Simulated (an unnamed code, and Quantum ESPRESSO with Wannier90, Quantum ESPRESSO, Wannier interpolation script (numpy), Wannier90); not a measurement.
# Do two codes agree on the Hall response of PtRh?

The same cell of PtRh goes through two programs. Which numbers are robust?

Program: unnamed code, and Quantum ESPRESSO with Wannier90. Level of theory: PBEsol, plane waves, spinors with spin–orbit coupling; Wannier interpolation. Results are calculated unless marked as measured.

Report form: the programs' logs are mostly left out.

### 1. The starting structure

It takes space group R-3m (No. 166, trigonal). The conventional cell has a = 2.741 Å, b = 2.741 Å, c = 13.429 Å, α = 90.00°, β = 90.00°, γ = 120.00°. Nearest to Rh lie 6 Rh at 2.74 Å and 6 Pt at 2.74 Å. Nearest to Pt lie 6 Pt at 2.74 Å and 6 Rh at 2.74 Å. Farther neighbours are not listed.

As a file:

```cif
data_structure
_symmetry_space_group_name_H-M 'R-3m:H'
_symmetry_Int_Tables_number 166
_cell_length_a 2.7405
_cell_length_b 2.7405
_cell_length_c 13.4287
_cell_angle_alpha 90.000
_cell_angle_beta 90.000
_cell_angle_gamma 120.000
_cell_volume 87.34
loop_
_atom_site_label
_atom_site_type_symbol
_atom_site_symmetry_multiplicity
_atom_site_Wyckoff_symbol
_atom_site_fract_x
_atom_site_fract_y
_atom_site_fract_z
_atom_site_occupancy
Rh1 Rh 3 b 0.33333 0.66667 0.16667 1
Pt1 Pt 3 a 0.00000 0.00000 0.00000 1
```

The cell is taken from the Materials Project. The cell comes from a database of computed structures and need not be a phase that has been made.

### 2. The state with spin–orbit coupling, the unnamed code

Without spin–orbit coupling the spin Hall conductivity of a non-magnetic crystal vanishes, so the run uses two-component states. It also sets the energy scale for the windows of the Wannier step. A path through the zone is solved too, as a test for the model.

input.yaml

```yaml
crystal:
  lattice:
    - [1.370260657, 0.7911203592, 4.4762400203]
    - [-1.370260657, 0.7911203592, 4.4762400203]
    - [0.0, -1.5822407183, 4.4762400203]
  atoms:
    - { symbol: Rh, position: [0.5, 0.5, 0.5] }
    - { symbol: Pt, position: [0.0, 0.0, 0.0] }
kpoints:
  mp_grid: { grid: [9, 9, 9] }
  band_path:
    path:
      - [0.0, 0.0, 0.0]
      - [0.5, 0.5, 0.5]
      - [0.8125091906, 0.1874908094, 0.5]
      - [0.5, -0.1874908094, 0.1874908094]
      - [0.5, 0.0, 0.0]
      - [0.0, 0.0, 0.0]
    npoints: 15
scf:
  occupations: { method: fermi_dirac, width: 0.05 }
  n_extra_bands: 19
  max_iter: 120
hamiltonian:
  xc: pbesol
magnetization:
  noncollinear: true
  spin_orbit: true
output:
  write_bands: true
  eigenvalues: true
checkpoint:
  write: ck
```

Started as:

```bash
dft run input.yaml --threads 2 --pin off --max-ram 6144MiB --backend cpu --events-out ev --progress --plain --runs-dir out
```

Elapsed: 20 s, on 2 threads of Arm Neoverse V2, shared host; peak memory 0.55 GiB; 39 s of CPU time.

Read from the output:

```yaml
fermi_energy: 22.56 eV
```

The run, held to time reversal, converged; its Fermi energy lies at 22.56 eV on this program's zero.

### 3. Overlaps and projections

Hall sums need up to millions of k-points, far too many to solve directly. Wannier functions carry the Hamiltonian from a coarse mesh to any point. States in the frozen window are kept exactly on the mesh, and the wide outer window gives the s and p orbitals states to project on.

Trial orbitals: Rh 5s, Rh 5p, Rh 4d, Pt 6s, Pt 6p and Pt 5d (36 spinor functions). The windows are counted from the Fermi energy of the run before: outer to 41.7 eV above it, frozen to 3.0 eV.

input.yaml, the sections that differ from step 2:

```yaml
kpoints:
  mp_grid: { grid: [9, 9, 9] }
checkpoint:
  read: ck
output:
  wannier:
    kmesh: [6, 6, 6]
    projections:
      - { species: Rh, l: s, shell: 5 }
      - { species: Rh, l: p, shell: 5 }
      - { species: Rh, l: d, shell: 4 }
      - { species: Pt, l: s, shell: 6 }
      - { species: Pt, l: p, shell: 6 }
      - { species: Pt, l: d, shell: 5 }
    seedname: w
    disentanglement: { window: [12.84, 64.29], frozen_window: [12.84, 25.56] }
# crystal, scf, hamiltonian, magnetization: as in step 2
```

The job ended after 74 s (2 threads; peak memory 1.4 GiB).

The run wrote the overlaps, projections and energies for the next step.

### 4. Sums over the zone

The spin Berry curvature peaks sharply where spin–orbit coupling splits states near the Fermi energy, so the sum is repeated on finer meshes, and a temperature smooths the occupation step.

A script picks the subspace from the projections, lowers the spread by a short descent, and takes spin and orbital operators from the orthonormalised projections. Pairs of states closer than 0.02 eV are damped in the spin and orbital sums (the key broadening serves the optics alone). Meshes are rounded to multiples of the Wannier mesh, and the results are averaged over the point group, which imposes its zeros and equalities. The tops of the windows are set anew from the energies on the Wannier mesh. The key l_leaves_out drops the listed p shells from the orbital operator. 

berry.in

```
seed = w
model = projections
fermi_energy = 22.56079
temperature = 300
threads = 2
electrons = 19
meshes = 18 18 18  36 36 36  54 54 54
reduce_mesh = true
outer_window = 12.84 63.27
frozen_window = 12.84 25.56
subspace_iterations = 15
spread_steps = 150
start = atomic
l_leaves_out = 2 5  # p shells of the metals
broadening = 0.05
bands_file = bands.tsv
path = 0 0 0  0.5 0.5 0.5  0.81250919 0.18749081 0.5  0.5 -0.18749081 0.18749081  0.5 0 0  0 0 0
check_window = 1.5
```

Started as:

```bash
python berry.py berry.in
```

Run time: 84 s. Hardware: 2 threads; peak memory 1 GiB; 2.2 min of CPU time.

The model follows the run's bands within 1.5 eV of the Fermi energy to 2.5 meV r.m.s. and 24 meV at worst, inside the 50 and 400 meV that were set as limits.

On the meshes from coarse to fine the spin Hall component z:xy at 300 K reads 1407, 1296 and 1284 (hbar/e) S/cm. The last step changes it by under 1 %, so at the Fermi energy the sum has settled for this model.

T = 300 K, mesh [54, 54, 54]. Table of spin Hall conductivity by shift of the Fermi energy, zero at the neutral filling; values in (hbar/e) S/cm:

| shift of the Fermi energy (eV) | z:xy | x:yz | y:zx |
| --- | --- | --- | --- |
| -1.50 | 169 | 691 | 360 |
| -1.40 | 95.9 | 433 | 162 |
| -1.30 | 58.3 | 191 | 30.9 |
| -1.20 | 257 | 190 | 139 |
| -1.10 | 271 | 233 | 227 |
| -1.00 | 343 | 290 | 346 |
| -0.90 | 496 | 389 | 501 |
| -0.80 | 672 | 513 | 673 |
| -0.65 | 912 | 744 | 944 |
| -0.55 | 1097 | 900 | 1122 |
| -0.45 | 1200 | 952 | 1169 |
| -0.35 | 1220 | 1058 | 1247 |
| -0.25 | 1138 | 1129 | 1307 |
| -0.15 | 1099 | 1443 | 1589 |
| -0.05 | 1182 | 1777 | 1823 |
| 0.00 | 1284 | 1882 | 1901 |
| 0.05 | 1403 | 1960 | 1963 |
| 0.15 | 1623 | 2014 | 1971 |
| 0.25 | 1865 | 1988 | 1907 |
| 0.35 | 1956 | 1898 | 1807 |
| 0.45 | 1794 | 1734 | 1689 |
| 0.55 | 1422 | 1508 | 1521 |
| 0.65 | 1096 | 1274 | 1286 |
| 0.80 | 742 | 940 | 963 |
| 0.90 | 631 | 783 | 868 |
| 1.00 | 573 | 637 | 680 |
| 1.10 | 524 | 561 | 583 |
| 1.20 | 482 | 518 | 534 |
| 1.30 | 444 | 484 | 495 |
| 1.40 | 405 | 451 | 459 |
| 1.50 | 373 | 423 | 429 |

### 5. Self-consistent run, Quantum ESPRESSO

The second program starts from the same cell.

scf.in

```
&control
  calculation = 'scf', prefix = 'w', outdir = './tmp', pseudo_dir = './pseudo'
/
&system
  ibrav = 0, nat = 2, ntyp = 2
  ecutwfc = 75
  occupations = 'smearing', smearing = 'fd', degauss = 0.003675
  nbnd = 55
  noncolin = .true., lspinorb = .true.
/
&electrons
  conv_thr = 1e-09, mixing_beta = 0.4, mixing_mode = 'plain', electron_maxstep = 100
/
CELL_PARAMETERS angstrom
 1.37026066 0.79112036 4.47624002
 -1.37026066 0.79112036 4.47624002
 0.00000000 -1.58224072 4.47624002
ATOMIC_SPECIES
 Rh 1.0 Rh.upf
 Pt 1.0 Pt.upf
ATOMIC_POSITIONS crystal
 Rh 0.50000000 0.50000000 0.50000000
 Pt 0.00000000 0.00000000 0.00000000
K_POINTS automatic
 9 9 9 0 0 0
```

Started as:

```bash
OMP_NUM_THREADS=1 mpirun -n 2 pw.x -nk 2 -in scf.in > scf.out
```

This step gave:

* Fermi energy: 22.79 eV

The run, held to time reversal, converged; its Fermi energy lies at 22.79 eV on this program's zero.

### 6. Non-self-consistent run

This interface needs every point of a uniform mesh, without symmetry, and many empty states for the outer window.

nscf.in

```
&control
  calculation = 'nscf', prefix = 'w', outdir = './tmp', pseudo_dir = './pseudo', verbosity = 'low'
/
&system
  ibrav = 0, nat = 2, ntyp = 2
  ecutwfc = 75
  occupations = 'smearing', smearing = 'fd', degauss = 0.003675
  nbnd = 90
  noncolin = .true., lspinorb = .true.
  nosym = .true., noinv = .true.
/
&electrons
  conv_thr = 1e-09, mixing_beta = 0.4, mixing_mode = 'plain', electron_maxstep = 100, diago_full_acc = .true.
/
CELL_PARAMETERS angstrom
 1.37026066 0.79112036 4.47624002
 -1.37026066 0.79112036 4.47624002
 0.00000000 -1.58224072 4.47624002
ATOMIC_SPECIES
 Rh 1.0 Rh.upf
 Pt 1.0 Pt.upf
ATOMIC_POSITIONS crystal
 Rh 0.50000000 0.50000000 0.50000000
 Pt 0.00000000 0.00000000 0.00000000
K_POINTS crystal
216
 0.0000000000 0.0000000000 0.0000000000 0.00462963
 0.0000000000 0.0000000000 0.1666666667 0.00462963
 0.0000000000 0.0000000000 0.3333333333 0.00462963
 ... (the rest of the uniform mesh)
```

Started as:

```bash
OMP_NUM_THREADS=1 mpirun -n 2 pw.x -nk 2 -in nscf.in > nscf.out
```

### 7. Overlaps, projections and spin matrices

Overlaps between neighbouring points give spreads and the position operator; the spin matrices serve the spin current.

pw2wan.in

```
&inputpp
  outdir = './tmp', prefix = 'w', seedname = 'w'
  write_mmn = .true., write_amn = .true., write_spn = .true., spn_formatted = .true.
/
```

Started as:

```bash
OMP_NUM_THREADS=1 mpirun -n 2 pw2wannier90.x -in pw2wan.in > pw2wannier90.out
```

### 8. Subspace and localisation

Wannier90 first disentangles the subspace, then fixes the gauge.

w.win

```
num_wann = 36
num_bands = 74
exclude_bands = 1-16
dis_win_max = 66.08
dis_froz_max = 25.79
dis_num_iter = 200
dis_conv_tol = 1e-7
dis_mix_ratio = 0.8
num_iter = 200
conv_tol = 1e-6
conv_window = 4
num_print_cycles = 50
guiding_centres = true
spinors = true
spn_formatted = true
write_u_matrices = true
begin projections
f=0.500000,0.500000,0.500000:s;p;d
f=0.000000,0.000000,0.000000:s;p;d
end projections
begin unit_cell_cart
ang
 1.37026066 0.79112036 4.47624002
 -1.37026066 0.79112036 4.47624002
 0.00000000 -1.58224072 4.47624002
end unit_cell_cart
begin atoms_frac
Rh 0.50000000 0.50000000 0.50000000
Pt 0.00000000 0.00000000 0.00000000
end atoms_frac
mp_grid = 6 6 6
begin kpoints
 0.0000000000 0.0000000000 0.0000000000
 0.0000000000 0.0000000000 0.1666666667
 0.0000000000 0.0000000000 0.3333333333
 ... (the rest of the uniform mesh)
end kpoints
```

Started as:

```bash
OMP_NUM_THREADS=1 mpirun -n 2 wannier90.x w > wannier90.out
```

Wannier90's subspace iteration was stopped at its cap, which is common practice; the check of the interpolation is the first test of the model.

This step gave:

```yaml
gauge_invariant_spread: 28.15 Å²
diagonal_spread: 0.02301 Å²
off_diagonal_spread: 8.220 Å²
total_spread: 36.39 Å²
```

Interpolated by postw90 (geninterp) along a path through the zone, the model misses the run's bands near the Fermi energy by 3.7 meV r.m.s. (23 meV at most).

### 9. Berry-phase sums

The same sums are made on Wannier90's model.

A script takes Wannier90's subspace and gauge as they are, with no iterations of its own, and reads the exact spin matrices. Pairs of states closer than 0.02 eV are damped in the spin and orbital sums (the key broadening serves the optics alone). Meshes are rounded to multiples of the Wannier mesh, and the results are averaged over the point group, which imposes its zeros and equalities. The key l_leaves_out drops the listed p shells from the orbital operator. 

berry.in

```
seed = w
model = wannier90
reduce_mesh = true
fermi_energy = 22.78805
temperature = 300
threads = 2
electrons = 19
meshes = 18 18 18  36 36 36  54 54 54
outer_window = 13.01 66.08
frozen_window = 13.01 25.79
l_leaves_out = 2 5  # p shells of the metals
broadening = 0.05
```

Started as:

```bash
python berry.py berry.in
```

Run time: 56 s. Hardware: 2 threads; peak memory 0.74 GiB.

The model follows the run's bands within 1.5 eV of the Fermi energy to 3.7 meV r.m.s. and 23 meV at worst, inside the 50 and 400 meV that were set as limits.

On the meshes from coarse to fine the spin Hall component z:xy at 300 K reads 1360, 1240 and 1264 (hbar/e) S/cm. The last step changes it by about 2 %, so at the Fermi energy the sum has settled for this model.

### 10. Side by side

Potentials: PAW in the unnamed code, norm-conserving in Quantum ESPRESSO. Cutoffs 420 and 1020.4 eV, self-consistent meshes 9×9×9 and 9×9×9, smearing 0.05 and 0.05 eV.

| quantity | unnamed code | Quantum ESPRESSO |
| --- | --- | --- |
| spin Hall conductivity ((hbar/e) S/cm) | 1284 | 1264 |
| miss along the path near the Fermi energy, r.m.s. (eV) | 0.002526 | 0.0037 |

The runs together, line y:zx. Spin Hall conductivity, y:zx against shift of the Fermi energy, zero at the neutral filling; values in (hbar/e) S/cm:

| shift of the Fermi energy (eV) | unnamed code | Quantum ESPRESSO |
| --- | --- | --- |
| -1.50 | 360 | 361 |
| -1.40 | 162 | 163 |
| -1.35 | 66.3 | 61.2 |
| -1.25 | 80.8 | 62.2 |
| -1.20 | 139 | 126 |
| -1.10 | 227 | 217 |
| -1.00 | 346 | 341 |
| -0.95 | 419 | 414 |
| -0.85 | 583 | 577 |
| -0.75 | 765 | 762 |
| -0.70 | 851 | 842 |
| -0.60 | 1045 | 1033 |
| -0.55 | 1122 | 1116 |
| -0.45 | 1169 | 1165 |
| -0.35 | 1247 | 1238 |
| -0.30 | 1251 | 1237 |
| -0.20 | 1455 | 1429 |
| -0.10 | 1718 | 1680 |
| -0.05 | 1823 | 1790 |
| 0.00 | 1901 | 1886 |
| 0.05 | 1963 | 1960 |
| 0.10 | 1984 | 1978 |
| 0.20 | 1944 | 1938 |
| 0.30 | 1854 | 1844 |
| 0.35 | 1807 | 1802 |
| 0.45 | 1689 | 1690 |
| 0.55 | 1521 | 1594 |
| 0.60 | 1401 | 1470 |
| 0.70 | 1161 | 1157 |
| 0.75 | 1045 | 1031 |
| 0.85 | 915 | 900 |
| 0.95 | 774 | 766 |
| 1.00 | 680 | 668 |
| 1.10 | 583 | 572 |
| 1.20 | 534 | 521 |
| 1.25 | 515 | 500 |
| 1.35 | 476 | 459 |
| 1.40 | 459 | 440 |
| 1.50 | 429 | 411 |

### 11. Size in conductance quanta

The volume an atom is 14.56 Å³, and its cube root, d = 2.44 Å, serves as a length scale. One conductance quantum over that length gives (e²/h)/d = 3.874×10⁻⁵ S / 2.44×10⁻⁸ cm = 1588 S/cm. The computed 1264 (ħ/e) × S/cm is 0.80 of that. For a sample with a resistivity of 50 μΩ cm (σ = 2×10⁴ S/cm, a value assumed for the example) the spin Hall angle, θ = (2e/ħ) σ_s/σ, would be 2 × 1264/20000 = 13 %; authors who leave out the factor 2 quote half of that.

### 12. Results

```
spin Hall conductivity, unnamed          : 1284 (hbar/e) S/cm
spin Hall conductivity, Quantum ESPRESSO : 1264 (hbar/e) S/cm
```

In words: The spin Hall conductivities, 1284 and 1264, differ by 1.6 % of the larger. Along the transition series the intrinsic spin Hall conductivity tends to be negative up to about seven s and d electrons an atom and positive beyond, following the sign of L·S. This crystal has 9.5, and its sign follows the trend. Over the scan the two curves (y:zx) lie furthest apart at a shift of 0.55 eV (1521 against 1594), which is 3.7 % of the larger curve's peak. Both models are summed by one script on like meshes, so this tests the states and the Wannier functions, not the sum. The spin operators differ too: projected for the unnamed code, exact for Quantum ESPRESSO. postw90, at 0 K, on coarse meshes and at the typed Fermi energy, gives a spin Hall component z:xy of 1336 on 14×14×14; sums at 0 K on such meshes scatter, so these are rough checks. Only the intrinsic part is computed; wherever there are carriers, scattering adds side-jump and skew parts of either sign. The cell comes from a database of computed structures and need not be a phase that has been made.

[Logs and program files are shortened in this print: banners, set-up blocks, solver, clock and traceback lines can be left out without a mark of their own.]

[Logs are printed without paths, hosts, clocks, repeated set-up lines and the standing remarks that a program may print on its own settings, such as how far it seeks lower states.]

[Hosts, paths, dates, database ids (printed as entryN), source tags and the programs' standing remarks are cut or masked in the printed files.]

[Where a cell is said to come from a database of computed structures, the database is the Materials Project.]

[Lattice constants of own cells that a recipe calls measured were typed without a cited source.]

[This study's Quantum ESPRESSO runs used version 7.5.]
